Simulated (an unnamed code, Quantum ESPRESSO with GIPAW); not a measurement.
# Solid-state NMR of CaBr2 by GIPAW

What would the 43Ca NMR spectrum of CaBr2 look like, and which site gives which line?

Method: DFT, PBEsol, plane-wave PAW (pslibrary 1.0.0 recipes), scalar-relativistic, GIPAW; a patched development version of the program, in Quantum ESPRESSO with GIPAW 8.0dev (patched build).

## Step 1: Set-up

It takes space group Pnnm (No. 58, orthorhombic). Conventional cell: a = 6.584 Å, b = 6.871 Å, c = 4.342 Å, α = 90.00°, β = 90.00°, γ = 90.00°. Nearest to Br lie 3 Ca at 2.88 to 2.90 Å. Nearest to Ca lie 6 Br at 2.88 to 2.90 Å. Farther neighbours and most contacts between anions are not listed.

As a file:

```cif
data_structure
_symmetry_space_group_name_H-M 'Pnnm'
_symmetry_Int_Tables_number 58
_cell_length_a 6.5840
_cell_length_b 6.8710
_cell_length_c 4.3420
_cell_angle_alpha 90.000
_cell_angle_beta 90.000
_cell_angle_gamma 90.000
_cell_volume 196.43
loop_
_atom_site_label
_atom_site_type_symbol
_atom_site_symmetry_multiplicity
_atom_site_Wyckoff_symbol
_atom_site_fract_x
_atom_site_fract_y
_atom_site_fract_z
_atom_site_occupancy
Br1 Br 4 g 0.22314 0.82749 0.50000 1
Ca1 Ca 2 a 0.50000 0.50000 0.50000 1
```

The cell is an entry of the Crystallography Open Database; it need not be the form that is stable at ambient conditions.

This structure had its atoms relaxed beforehand (DFT, PBEsol, plane-wave PAW (pslibrary 1.0.0 recipes), Quantum ESPRESSO with GIPAW), starting from the database entry, since shieldings follow bond lengths closely.

## Step 2: Self-consistent run

GIPAW is a response on top of the ground state, so the wavefunctions come first. Their errors pass straight into the induced current, hence the tight threshold. No empty states are asked for: the response is solved without them. The mesh has a spacing of 0.25 Å⁻¹ at most. The PAW files were made with ld1.x from the pslibrary 1.0.0 recipes, with GIPAW reconstruction switched on.

The input, run_scf.py:

```python
from ase import Atoms
from ase.calculators.espresso import Espresso, EspressoProfile

atoms = Atoms(
    ['Br', 'Br', 'Br', 'Br', 'Ca', 'Ca'],
    cell=[
        [6.58400000, 0.00000000, 0.00000000],
        [0.00000000, 6.87100000, 0.00000000],
        [0.00000000, 0.00000000, 4.34200000],
    ],
    scaled_positions=[
        [0.22314298, 0.82749110, 0.50000000],
        [0.77685702, 0.17250890, 0.50000000],
        [0.72314298, 0.67250890, -0.00000000],
        [0.27685702, 0.32749110, 0.00000000],
        [0.50000000, 0.50000000, 0.50000000],
        [0.00000000, 0.00000000, -0.00000000],
    ],
    pbc=True,
)
atoms.calc = Espresso(
    profile=EspressoProfile(command='mpirun -np 8 pw.x -nk 8', pseudo_dir='./'),
    pseudopotentials={
        'Br': 'Br.pbesol-dn-kjpaw_psl.1.0.0-gipaw.UPF',
        'Ca': 'Ca.pbesol-spn-kjpaw_psl.1.0.0-gipaw.UPF',
    },
    input_data={
        'control': {'calculation': 'scf', 'prefix': 'x', 'outdir': './tmp/'},
        'system': {'ecutwfc': 65, 'ecutrho': 390, 'nbnd': 44},
        'electrons': {'conv_thr': 1.0e-10, 'mixing_beta': 0.7, 'electron_maxstep': 100},
    },
    kpts=(4, 4, 6),
    koffset=(0, 0, 0),
)
print('energy', atoms.get_potential_energy(), 'eV')
```

ASE writes espresso.pwi from it and starts pw.x, whose log goes to espresso.pwo.

The input, espresso.pwi:

```
&CONTROL
   calculation      = 'scf'
   outdir           = './tmp/'
   prefix           = 'x'
   pseudo_dir       = './'
/
&SYSTEM
   nbnd             = 44
   ecutwfc          = 65
   ecutrho          = 390
   ntyp             = 2
   nat              = 6
   ibrav            = 0
/
&ELECTRONS
   electron_maxstep = 100
   conv_thr         = 1e-10
   mixing_beta      = 0.7
/
&IONS
/
&CELL
/
&FCP
/
&RISM
/
ATOMIC_SPECIES
Br 79.904 Br.pbesol-dn-kjpaw_psl.1.0.0-gipaw.UPF
Ca 40.078 Ca.pbesol-spn-kjpaw_psl.1.0.0-gipaw.UPF

K_POINTS automatic
4 4 6  0 0 0

CELL_PARAMETERS angstrom
6.58400000000000 0.00000000000000 0.00000000000000
0.00000000000000 6.87100000000000 0.00000000000000
0.00000000000000 0.00000000000000 4.34200000000000

ATOMIC_POSITIONS angstrom
Br 1.4691733803 5.6856913481 2.1710000000  
Br 5.1148266197 1.1853086519 2.1710000000  
Br 4.7611733803 4.6208086519 0.0000000000  
Br 1.8228266197 2.2501913481 0.0000000000  
Ca 3.2920000000 3.4355000000 2.1710000000  
Ca 0.0000000000 0.0000000000 0.0000000000
```

On the command line:

```console
> python run_scf.py
```

The program printed:

```text
Warning: card &CELL ignored
Warning: card &FCP ignored
Warning: card &RISM ignored
[...]
as large as its charge; the limit is 4.5
     Functions over the limit replaced by smooth ones with the moment of the charge, as mend_augmentation asks: 1
     This moves results (see INPUT_PW). Waves and levels in the save fit builds from 8.0dev_s219 on
     using ibrav=0 with symmetry is DISCOURAGED, use correct ibrav instead

     bravais-lattice index     =            0
     lattice parameter (alat)  =      12.4420  a.u.
     unit-cell volume          =    1325.5502 (a.u.)^3
     number of atoms/cell      =            6
     number of atomic types    =            2
     number of electrons       =        88.00
     number of Kohn-Sham states=           44
     kinetic-energy cutoff     =      65.0000  Ry
     charge density cutoff     =     390.0000  Ry
     scf convergence threshold =      1.0E-10
     mixing beta               =       0.7000
     number of iterations used =            8  plain     mixing
     Exchange-correlation= SLA-PW-PSX-PSC
                           (   1   4  10   8   0   0   0)
[...]
Br               17.00    79.90400     Br( 1.00)
     Ca               10.00    40.07800     Ca( 1.00)

      8 Sym. Ops., with inversion, found ( 4 have fractional translation)
[...]
number of k points=    36
[...]
Dense  grid:   172365 G-vectors     FFT dimensions: (  80,  90,  54)

     Smooth grid:    93787 G-vectors     FFT dimensions: (  64,  72,  48)

     Initial potential from superposition of free atoms

     starting charge      87.9907, renormalised to      88.0000
     Starting wfcs are   52 randomized atomic wfcs

     Self-consistent Calculation

     iteration #  1     ecut=    65.00 Ry     beta= 0.70
     Davidson diagonalization with overlap
     ethr =  1.00E-02,  avg # of iterations =  1.9

     Threshold (ethr) on eigenvalues was too large:
     Diagonalizing with lowered threshold

     Davidson diagonalization with overlap
     ethr =  1.49E-04,  avg # of iterations =  7.2

     total energy              =   -2054.40501013 Ry
     estimated scf accuracy    <       0.06727808 Ry

     iteration #  2     ecut=    65.00 Ry     beta= 0.70
     Davidson diagonalization with overlap
     ethr =  7.65E-05,  avg # of iterations =  5.2

     total energy              =   -2054.41987712 Ry
     estimated scf accuracy    <       0.00670951 Ry

     iteration #  3     ecut=    65.00 Ry     beta= 0.70
[...]
total energy              =   -2054.42250234 Ry
     estimated scf accuracy    <       0.00035891 Ry

[...]
total energy              =   -2054.42277047 Ry
[...]
iteration # 10     ecut=    65.00 Ry     beta= 0.70
     Davidson diagonalization with overlap
     ethr =  2.78E-13,  avg # of iterations =  2.0

     total energy              =   -2054.42277047 Ry
     estimated scf accuracy    <          1.4E-10 Ry

     iteration # 11     ecut=    65.00 Ry     beta= 0.70
     Davidson diagonalization with overlap
     ethr =  1.54E-13,  avg # of iterations =  5.8

     End of self-consistent calculation
     [one-electron energies left out]

!    total energy              =   -2054.42277047 Ry
     total all-electron energy =    -23557.106676 Ry
     estimated scf accuracy    <          3.1E-12 Ry

     The total energy is the sum of the following terms:
     one-electron contribution =   -1199.99951823 Ry
     hartree contribution      =     580.88331200 Ry
     xc contribution           =    -144.81346778 Ry
     ewald contribution        =    -611.30917575 Ry
     one-center paw contrib.   =    -679.18392072 Ry

     convergence has been achieved in  11 iterations
[...]
JOB DONE.
```

It took 1.7 min on 8 MPI ranks of Arm Neoverse V1, shared host; peak memory 2.4 GiB; 13 min of CPU time.

It converged in 11 cycles to an estimated accuracy of 3e-12 Ry, on 36 irreducible k-points.

## Step 3: GIPAW: job nmr

A uniform field breaks periodicity, so gipaw.x applies it as a wave of small q and takes the limit. It solves for the first-order states, builds the induced current and gets the field at each nucleus by Biot–Savart; the PAW spheres add what the smooth waves miss near the nuclei. pawproj makes the reconstruction use the PAW data sets' own projectors.

The input, nmr.in:

```
&inputgipaw
  job = 'nmr'
  prefix = 'x'
  tmp_dir = './tmp/'
  restart_mode = 'from_scratch'
  verbosity = 'low'
  q_gipaw = 0.01
  spline_ps = .true.
  conv_threshold = 1.0d-11
  use_nmr_macroscopic_shape = .false.
  pawproj(1) = .true.
  pawproj(2) = .true.
/
```

On the command line:

```console
> mpirun -np 8 gipaw.x -in nmr.in > nmr.out
```

The program printed:

```text
[banner, memory and clock lines left out]
[a note of our patched build left out]

     Parallelizing q-star over 1 images

     IMPORTANT: XC functional enforced from input :
     Exchange-correlation= PBESOL
                           (   1   4  10   8   0   0   0)
     Any further DFT definition will be discarded
     Please, verify this is what you really want

     In Br.pbesol-dn-kjpaw_psl.1.0.0-gipaw.UPF the largest augmentation function (projectors 1 and 2, L = 0) is 11.3 times
     as large as its charge; the limit is 4.5
     Functions over the limit replaced by smooth ones with the moment of the charge, as in the saved run: 1

[...]
projs nearly linearly dependent: l=0  n1,n2= 1, 2  s=  0.99168239
[...]
alpha_pv=    117.8078 eV

     spline_ps is .false., expect some extrapolation errors

     q-space interpolation up to    78.00 Rydberg

     GIPAW job: nmr
     NMR macroscopic correction: no
[...]
Computing the magnetic susceptibility     isolve=0    ethr=  0.1000E-10
     Starting from scratch
     k-point #    1 of    36      pool #  1    cpu time:       1.3
[...]
End of magnetic susceptibility calculation

     f-sum rule (1st term):
           -58.5438          0.0000          0.0000
             0.0000        -58.5446          0.0000
             0.0000          0.0000        -58.5439

     f-sum rule (2nd term):
            -0.7352          0.0000          0.0000
             0.0000         -0.7344          0.0000
             0.0000          0.0000         -0.7366

     f-sum rule (should be   -59.2787):
           -59.2790          0.0000          0.0000
             0.0000        -59.2789          0.0000
             0.0000          0.0000        -59.2805

[... susceptibilities left out ...]
     Contributions to the NMR chemical shifts: -------------------------------

     Macroscopic shape contribution in ppm:                    0.00
             0.0000          0.0000          0.0000
             0.0000          0.0000          0.0000
             0.0000          0.0000          0.0000

     Core contribution in ppm:

     Atom  1  Br  pos: (  0.223143  0.863562  0.329739)  core sigma:        2720.15
     Atom  2  Br  pos: (  0.776857  0.180029  0.329739)  core sigma:        2720.15
     Atom  3  Br  pos: (  0.723143  0.701824  0.000000)  core sigma:        2720.15
     Atom  4  Br  pos: (  0.276857  0.341767  0.000000)  core sigma:        2720.15
     Atom  5  Ca  pos: (  0.500000  0.521795  0.329739)  core sigma:        1264.01
     Atom  6  Ca  pos: (  0.000000  0.000000  0.000000)  core sigma:        1264.01

     Bare contribution in ppm:

     Atom  1  Br  pos: (  0.223143  0.863562  0.329739)  bare sigma:          90.62
[...]
Atom  2  Br  pos: (  0.776857  0.180029  0.329739)  bare sigma:          90.62
[...]
Atom  3  Br  pos: (  0.723143  0.701824  0.000000)  bare sigma:          90.62
[...]
Atom  4  Br  pos: (  0.276857  0.341767  0.000000)  bare sigma:          90.62
[...]
Atom  5  Ca  pos: (  0.500000  0.521795  0.329739)  bare sigma:          75.81
[...]
Atom  6  Ca  pos: (  0.000000  0.000000  0.000000)  bare sigma:          75.81
[...]
Diamagnetic contribution in ppm:

     Atom  1  Br  pos: (  0.223143  0.863562  0.329739)  dia sigma:         340.73
[...]
Atom  2  Br  pos: (  0.776857  0.180029  0.329739)  dia sigma:         340.73
[...]
Atom  3  Br  pos: (  0.723143  0.701824  0.000000)  dia sigma:         340.73
[...]
Atom  4  Br  pos: (  0.276857  0.341767  0.000000)  dia sigma:         340.73
[...]
Atom  5  Ca  pos: (  0.500000  0.521795  0.329739)  dia sigma:          -3.47
[...]
Atom  6  Ca  pos: (  0.000000  0.000000  0.000000)  dia sigma:          -3.47
[...]
Paramagnetic contribution in ppm:

     Atom  1  Br  pos: (  0.223143  0.863562  0.329739)  para sigma:        -412.01
[...]
Atom  2  Br  pos: (  0.776857  0.180029  0.329739)  para sigma:        -412.01
[...]
Atom  3  Br  pos: (  0.723143  0.701824  0.000000)  para sigma:        -412.01
[...]
Atom  4  Br  pos: (  0.276857  0.341767  0.000000)  para sigma:        -412.01
[...]
Atom  5  Ca  pos: (  0.500000  0.521795  0.329739)  para sigma:        -622.65
[...]
Atom  6  Ca  pos: (  0.000000  0.000000  0.000000)  para sigma:        -622.65
[...]
Paramagnetic US occ-occ contribution in ppm:

     Atom  1  Br  pos: (  0.223143  0.863562  0.329739)  para_oo sigma:           2.74
[...]
Atom  2  Br  pos: (  0.776857  0.180029  0.329739)  para_oo sigma:           2.74
[...]
Atom  3  Br  pos: (  0.723143  0.701824  0.000000)  para_oo sigma:           2.74
[...]
Atom  4  Br  pos: (  0.276857  0.341767  0.000000)  para_oo sigma:           2.74
[...]
Atom  5  Ca  pos: (  0.500000  0.521795  0.329739)  para_oo sigma:          -0.86
[...]
Atom  6  Ca  pos: (  0.000000  0.000000  0.000000)  para_oo sigma:          -0.86
[...]
Paramagnetic US L_R Q_R contribution in ppm:

     Atom  1  Br  pos: (  0.223143  0.863562  0.329739)  para_lq sigma:        -562.32
[...]
Atom  2  Br  pos: (  0.776857  0.180029  0.329739)  para_lq sigma:        -562.32
[...]
Atom  3  Br  pos: (  0.723143  0.701824  0.000000)  para_lq sigma:        -562.32
[...]
Atom  4  Br  pos: (  0.276857  0.341767  0.000000)  para_lq sigma:        -562.32
[...]
Atom  5  Ca  pos: (  0.500000  0.521795  0.329739)  para_lq sigma:         278.29
[...]
Atom  6  Ca  pos: (  0.000000  0.000000  0.000000)  para_lq sigma:         278.29
[...]
Total NMR chemical shifts in ppm: ---------------------------------------
     (adopting the Simpson convention for anisotropy and asymmetry)-----------

     Atom  1  Br  pos: (  0.223143  0.863562  0.329739)  Total sigma:        2179.92
          2186.9865       -198.3112         -0.0000
          -194.4538       2183.1040         -0.0000
            -0.0000         -0.0000       2169.6551

     Br      1    anisotropy:    302.28    eta:    0.8982
[...]
Atom  2  Br  pos: (  0.776857  0.180029  0.329739)  Total sigma:        2179.92
[... its tensor is left out ...]
     Atom  3  Br  pos: (  0.723143  0.701824  0.000000)  Total sigma:        2179.92
[... its tensor is left out ...]
     Atom  4  Br  pos: (  0.276857  0.341767  0.000000)  Total sigma:        2179.92
[... its tensor is left out ...]
     Atom  5  Ca  pos: (  0.500000  0.521795  0.329739)  Total sigma:         991.13
           981.9907        -14.6394         -0.0000
           -11.7052        985.7003         -0.0000
             0.0000         -0.0000       1005.6925

     Ca      5    anisotropy:    -30.88    eta:    0.4151
[...]
Atom  6  Ca  pos: (  0.000000  0.000000  0.000000)  Total sigma:         991.13
[... its tensor is left out ...]
```

Run time: 32 min. Hardware: 8 MPI ranks; peak memory 0.98 GiB.

The f-sum rule is met to 0.0018 of 59.3 (0.003 %). Converged shieldings require that this miss be small, but a small miss does not prove them. This build smooths some augmentation functions of the files as it reads them, which, it says, moves results; by how much was not measured here.

From the symmetric part of each tensor, with principal values σ11 ≤ σ22 ≤ σ33: σ_iso is their mean, the span is σ33 − σ11 and the skew 3(σ_iso − σ22)/span. (gipaw.x prints an anisotropy in another convention.)

```tsv
site	atom no.	atoms in cell	σ_iso (ppm)	span (ppm)	skew
Br	1	4	2180	393	0.08
Ca	5	2	991	35	-0.51
```

The macroscopic shape term is switched off. For a spherical sample the valence susceptibility of this run would add about 8 ppm to every site, a rough estimate, since the susceptibility converges slowly and lacks part of the PAW terms. Differences within the crystal don't depend on it, but shieldings of different compounds can't be compared to better than a few ppm without it.

In this run the largest span among the lighter atoms is that of Ca (site symmetry 2/m), with principal values 971, 997 and 1006 ppm.

[end of part 1 of 2]

[Banner, clock, file and message-heading lines were taken out of the pw.x and gipaw.x logs.]

[Logs are printed without paths, hosts, clocks, repeated set-up lines and the standing remarks that a program may print on its own settings, such as how far it seeks lower states.]

[Hosts, paths, dates, database ids (printed as entryN), source tags and the programs' standing remarks are cut or masked in the printed files.]

[Where no reference line passes its bar on scatter, no shift is given, so a measured shift of this compound may stand uncompared.]
